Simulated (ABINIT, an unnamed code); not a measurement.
# KH2N (P2_1/m): G0W0 with ABINIT, start to end

Wanted: ground state, empty states, screening and self-energy for KH2N (P2_1/m).

Main program and level: ABINIT 10.8.3; LDA and many-body steps on it, plane waves.

Report form: the programs' logs are mostly left out.

### Step 1. The structure

Symmetry: P2_1/m, No. 11, monoclinic system. The conventional cell has a = 4.586 Å, b = 3.904 Å, c = 6.223 Å, α = 90.00°, β = 95.80°, γ = 90.00°. K has 6 H at 2.75 to 2.80 Å and 6 N at 2.99 to 3.26 Å nearest. H has 1 N at 1.04 Å and 3 H at 1.64 to 2.34 Å and 3 K at 2.75 to 2.80 Å nearest. N has 6 H at 1.04 to 3.15 Å and 6 K at 2.99 to 3.26 Å nearest. Farther neighbours and most contacts between anions are not listed.

The cell and positions come from the Crystallography Open Database and are kept as given unless a step says otherwise.

### Step 2. Ground state

This step: ABINIT 10.8.3; DFT, LDA, plane waves, norm-conserving pseudopotentials.

The ground-state density comes first.

Input file run.abi:

```
acell 3*1.0 Angstrom
rprim 
  4.586000000000 -0.000000000000 -0.000000000000
  -0.000000000000 3.904000000000 0.000000000000
  -0.628873337400 0.000000000000 6.191142651000
ntypat 3
znucl 19 1 7
natom 8
typat 1 1 2 2 2 2 3 3
xred 
  0.228000000000 0.250000000000 0.295000000000
  0.772000000000 0.750000000000 0.705000000000
  0.290000000000 0.040000000000 0.880000000000
  0.710000000000 0.540000000000 0.120000000000
  0.710000000000 0.960000000000 0.120000000000
  0.290000000000 0.460000000000 0.880000000000
  0.289000000000 0.250000000000 0.778000000000
  0.711000000000 0.750000000000 0.222000000000
pp_dirpath "pseudos"
pseudos "K.upf, H.upf, N.upf"
ecut 36
ngkpt 4 6 4
nshiftk 1
shiftk 0 0 0
kptopt 1
chksymbreak 0
nband 24
occopt 1
tolvrs 1e-10
nstep 60
prtwf 0
optforces 0
optstress 0
indata_prefix "in"
outdata_prefix "out"
tmpdata_prefix "tmp"
```

Launch:

```
$ OMP_NUM_THREADS=1 mpirun -n 4 abinit run.abi > log
```

It took 65 s on 4 MPI ranks of Arm Neoverse V2, shared host; peak memory 0.45 GiB.

Numbers from this step:

| Item | Value |
| --- | --- |
| total energy | -2257.7263 eV |
| gap | 1.719 eV |
| k of the valence top | 0, 0, 0 |
| k of the conduction bottom | 0, 0, 0 |
| least direct gap | 1.719 eV |

The gap is direct, at Γ.

### Step 3. Bands along the symmetry lines

The cheap functional maps the bands first; the places of the edges decide which points the dearer methods must see.

Changes to run.abi since step 2:

```diff
@@ -21,14 +21,55 @@
 ecut 36
-ngkpt 4 6 4
-nshiftk 1
-shiftk 0 0 0
-kptopt 1
-chksymbreak 0
-nband 24
-occopt 1
-tolvrs 1e-10
-nstep 60
+iscf -2
+irdden 1
+kptopt 0
+nkpt 41
+kpt 
+  0.00000000 0.00000000 0.00000000
+  0.00000000 0.12500000 0.00000000
+  0.00000000 0.25000000 0.00000000
+  0.00000000 0.37500000 0.00000000
+  0.00000000 0.50000000 0.00000000
+  0.00000000 0.50000000 0.12500000
+  0.00000000 0.50000000 0.25000000
+  0.00000000 0.50000000 0.37500000
+  0.00000000 0.50000000 0.50000000
+  0.00000000 0.37500000 0.50000000
+  0.00000000 0.25000000 0.50000000
+  0.00000000 0.12500000 0.50000000
+  0.00000000 0.00000000 0.50000000
+  0.00000000 0.00000000 0.37500000
+  0.00000000 0.00000000 0.25000000
+  0.00000000 0.00000000 0.12500000
+  0.00000000 0.00000000 0.00000000
+  -0.12500000 0.00000000 0.12500000
+  -0.25000000 0.00000000 0.25000000
+  -0.37500000 0.00000000 0.37500000
+  -0.50000000 0.00000000 0.50000000
+  -0.50000000 0.12500000 0.50000000
+  -0.50000000 0.25000000 0.50000000
+  -0.50000000 0.37500000 0.50000000
+  -0.50000000 0.50000000 0.50000000
+  -0.37500000 0.50000000 0.37500000
+  -0.25000000 0.50000000 0.25000000
+  -0.12500000 0.50000000 0.12500000
+  0.00000000 0.50000000 0.00000000
+  -0.12500000 0.50000000 0.00000000
+  -0.25000000 0.50000000 0.00000000
+  -0.37500000 0.50000000 0.00000000
+  -0.50000000 0.50000000 0.00000000
+  -0.50000000 0.37500000 0.00000000
+  -0.50000000 0.25000000 0.00000000
+  -0.50000000 0.12500000 0.00000000
+  -0.50000000 0.00000000 0.00000000
+  -0.37500000 0.00000000 0.00000000
+  -0.25000000 0.00000000 0.00000000
+  -0.12500000 0.00000000 0.00000000
+  0.00000000 0.00000000 0.00000000
+istwfk *1
+nband 23
+nbdbuf 2
+tolwfr 1e-08
+nstep 40
 prtwf 0
-optforces 0
-optstress 0
+prtvol 0
 indata_prefix "in"
```

The job ended after 36 s (4 MPI ranks; peak memory 0.39 GiB).

Numbers from this step:

* gap: 1.719 eV
* k of the valence top: 0, 0, 0
* k of the conduction bottom: 0, 0, 0
* least direct gap: 1.719 eV

The gap is 1.719 eV, as in the run before at this level.

The electronic bands at the labelled points (eV, zero at the top of the highest filled band):

```csv
point,band 13,band 14,band 15,band 16,band 17,band 18,band 19,band 20
Γ,-2.62,-1.95,-0.44,0.00,1.72,3.71,5.63,5.95
halfway,-2.40,-1.90,-0.47,-0.17,2.75,4.73,5.25,5.34
Z,-2.00,-2.00,-0.43,-0.43,4.40,4.40,4.92,4.92
halfway,-2.09,-2.09,-0.44,-0.44,4.49,4.49,5.03,5.03
D,-2.19,-2.19,-0.45,-0.45,4.60,4.60,5.11,5.11
halfway,-2.45,-2.30,-0.49,-0.19,3.61,4.45,5.05,5.24
B,-2.67,-2.46,-0.45,-0.04,2.83,3.74,4.68,4.68
halfway,-2.66,-2.20,-0.45,-0.02,2.18,3.84,4.90,5.40
Γ,-2.62,-1.95,-0.44,0.00,1.72,3.71,5.63,5.95
halfway,-2.66,-2.27,-0.66,-0.45,2.88,4.09,4.93,5.62
A,-2.69,-2.55,-0.86,-0.68,4.03,4.07,5.31,5.40
halfway,-2.46,-2.37,-0.66,-0.56,4.66,4.75,5.31,5.43
E,-2.23,-2.23,-0.44,-0.44,5.22,5.22,5.29,5.29
halfway,-2.11,-2.11,-0.44,-0.44,4.53,4.53,5.27,5.27
Z,-2.00,-2.00,-0.43,-0.43,4.40,4.40,4.92,4.92
halfway,-2.01,-2.01,-0.42,-0.42,4.22,4.22,5.09,5.09
C2,-2.01,-2.01,-0.41,-0.41,4.06,4.06,5.54,5.54
halfway,-2.23,-2.03,-0.70,-0.67,4.26,4.53,4.92,5.00
Y2,-2.42,-2.13,-0.98,-0.96,3.93,3.93,5.33,5.42
halfway,-2.53,-2.04,-0.69,-0.61,2.69,4.09,5.17,5.82
Γ,-2.62,-1.95,-0.44,0.00,1.72,3.71,5.63,5.95
```

### Step 4. Empty states on the mesh, 4×4×2 mesh, 293 bands

The sums over transitions need many empty states on a uniform mesh; this step solves for them.

Input file run.abi:

```
acell 3*1.0 Angstrom
rprim 
  4.586000000000 -0.000000000000 -0.000000000000
  -0.000000000000 3.904000000000 0.000000000000
  -0.628873337400 0.000000000000 6.191142651000
ntypat 3
znucl 19 1 7
natom 8
typat 1 1 2 2 2 2 3 3
xred 
  0.228000000000 0.250000000000 0.295000000000
  0.772000000000 0.750000000000 0.705000000000
  0.290000000000 0.040000000000 0.880000000000
  0.710000000000 0.540000000000 0.120000000000
  0.710000000000 0.960000000000 0.120000000000
  0.290000000000 0.460000000000 0.880000000000
  0.289000000000 0.250000000000 0.778000000000
  0.711000000000 0.750000000000 0.222000000000
pp_dirpath "pseudos"
pseudos "K.upf, H.upf, N.upf"
ecut 36
ngkpt 4 4 2
nshiftk 1
shiftk 0 0 0
kptopt 1
chksymbreak 0
iscf -2
irdden 1
istwfk *1
nband 293
nbdbuf 26
tolwfr 1e-09
nstep 60
prtvol 0
indata_prefix "in"
outdata_prefix "out"
tmpdata_prefix "tmp"
```

Elapsed: 8.4 min, on 4 MPI ranks; peak memory 0.92 GiB.

Numbers from this step:

```yaml
gap: 1.719 eV
k_of_the_valence_top: 0, 0, 0
k_of_the_conduction_bottom: 0, 0, 0
least_direct_gap: 1.719 eV
k_points_computed: 18
lowest_point_of_the_top_converged_band_above_the_valence_top: 92.5163 eV
```

On this mesh the gap is 1.719 eV.

### Step 5. Screening, 4×4×2 mesh, 267 bands, screening to 217.7 eV

The RPA dielectric matrix is built and inverted for each q.

This step: RPA screening on LDA, plane waves, norm-conserving pseudopotentials.

Changes to run.abi since step 4:

```diff
@@ -26,10 +26,11 @@
 chksymbreak 0
-iscf -2
-irdden 1
 istwfk *1
-nband 293
-nbdbuf 26
-tolwfr 1e-09
-nstep 60
-prtvol 0
+occopt 1
+irdwfk 1
+optdriver 3
+nband 267
+ecuteps 8
+inclvkb 2
+awtr 1
+symchi 1
 indata_prefix "in"
```

The job ended after 16 min (4 MPI ranks; peak memory 5.7 GiB; 65 min of CPU time).

Numbers from this step:

```yaml
eps_infinity_with_local_fields_on_this_mesh_along_the_program_s_q_direction: 2.610
the_same_without_local_fields: 3.007
plasma_frequency: 19.95 eV
plane_waves_in_the_screening_matrix: 805
```

Local fields lower ε∞ by 13 %. On a Γ-centred mesh this coarse the value itself is usually too large, while a short band sum pulls it down.

### Step 6. Self-energy, 4×4×2 mesh, 267 bands, screening to 217.7 eV

The self-energy is evaluated for the states that the input lists, and the levels follow from it, in one-shot runs by the linearised quasiparticle equation.

This step: G0W0 on LDA, plane waves, norm-conserving pseudopotentials.

Changes to run.abi since step 5:

```diff
@@ -29,8 +29,15 @@
 irdwfk 1
-optdriver 3
+optdriver 4
 nband 267
+gwcalctyp 0
+ecutsigx 36
+symsigma 1
+nkptgw 1
+kptgw 
+  0.0000000000 0.0000000000 0.0000000000
+bdgw 
+  15 18
 ecuteps 8
-inclvkb 2
-awtr 1
-symchi 1
+irdscr 1
+ppmodel 1
 indata_prefix "in"
```

Elapsed: 2.1 min, on 4 MPI ranks; peak memory 7.4 GiB.

Numbers from this step:

```
G0W0 gap on the points computed              : 3.935 eV
starting gap on the mesh                     : 1.719 eV
k of the valence top                         : 0, 0, 0
k of the conduction bottom                   : 0, 0, 0
Z at the valence top                         : 0.769
Z at the conduction bottom                   : 0.846
least direct G0W0 gap on the computed points : 3.935 eV
```

The gap on the mesh goes from 1.72 eV to 3.93 eV, a correction of +2.22 eV.

Limits: finite bands, cutoff and mesh; coarse k mesh. v1 is the top filled band, c1 the lowest empty one. Levels before and after the correction, in eV, zero at the valence-band top of each column:

```csv
,conduction bottom,valence top
Kohn-Sham,1.72,0.00
G0W0,3.94,0.00
```

```csv
,level,energy (eV)
Kohn-Sham,Γ v2,-0.438
Kohn-Sham,Γ v1,0.000
Kohn-Sham,Γ c1,1.719
Kohn-Sham,Γ c2,3.713
G0W0,Γ v2,-0.559
G0W0,Γ v1,0.000
G0W0,Γ c1,3.935
G0W0,Γ c2,6.221
```

### Step 7. Where the time went

Times are wall times on 4 MPI ranks of Arm Neoverse V2, shared host, good to a factor of about two.

```csv
step,time,share,memory (GiB)
ground state,65 s,4 %,0.45
bands along the symmetry lines,36 s,2 %,0.39
empty states on the mesh,8.4 min,30 %,0.92
screening,16 min,57 %,5.7
self-energy,2.1 min,7 %,7.4
```

### Step 8. Results

| Quantity | Value |
| --- | --- |
| LDA gap | 1.72 eV, direct |
| G0W0 gap on the mesh | 3.93 eV |
| GW settings | 4×4×2 mesh, 267 bands, screening to 217.7 eV, Godby-Needs plasmon pole |
| known limits | not at the basis limit; coarse k mesh |

**Reading.** G0W0 moves the gap on the mesh from 1.72 eV to 3.93 eV (+2.22 eV), with Z of 0.77 and 0.85 at the edges. Local fields lower the RPA ε∞ on this mesh from 3.01 to 2.61; a Γ-centred mesh this coarse tends to raise both, most where the direct gap is narrow, while a short band sum lowers them. Only 1 of the mesh's irreducible points was corrected, so a valley elsewhere could overtake. The dearest step here is «screening». Bands and cutoff are finite, so the gap is not at the basis limit. The miss can reach some tenths of an eV and take either sign; the mesh is an error of its own. In the G0W0 run levels were corrected at 1 k point alone, so a gap called «on the mesh» is the least over those, and an edge elsewhere would be missed. The 4×4×2 mesh is coarse for this cell, which bears on the long-range parts of exchange and screening.

[Paths, hosts, dates, memory and timing lines, banners, echoed tables and standing remarks are left out of the program output.]

[Logs are printed without paths, hosts, clocks, repeated set-up lines and the standing remarks that a program may print on its own settings, such as how far it seeks lower states.]

[Runs of the session that timed out or met a known fault of the program may be left out.]

[Hosts, paths, dates, database ids (printed as entryN), source tags and the programs' standing remarks are cut or masked in the printed files.]

[G0W0 gaps are taken among the corrected bands and points alone; a level outside them can change the order at an edge.]

[Where the unnamed code stands beside ABINIT at settings called matched, ABINIT's density can come from a denser mesh and the files from another edition; pairs whose starting gaps differed by over 0.03 eV were left out, so agreement reads better than it is.]
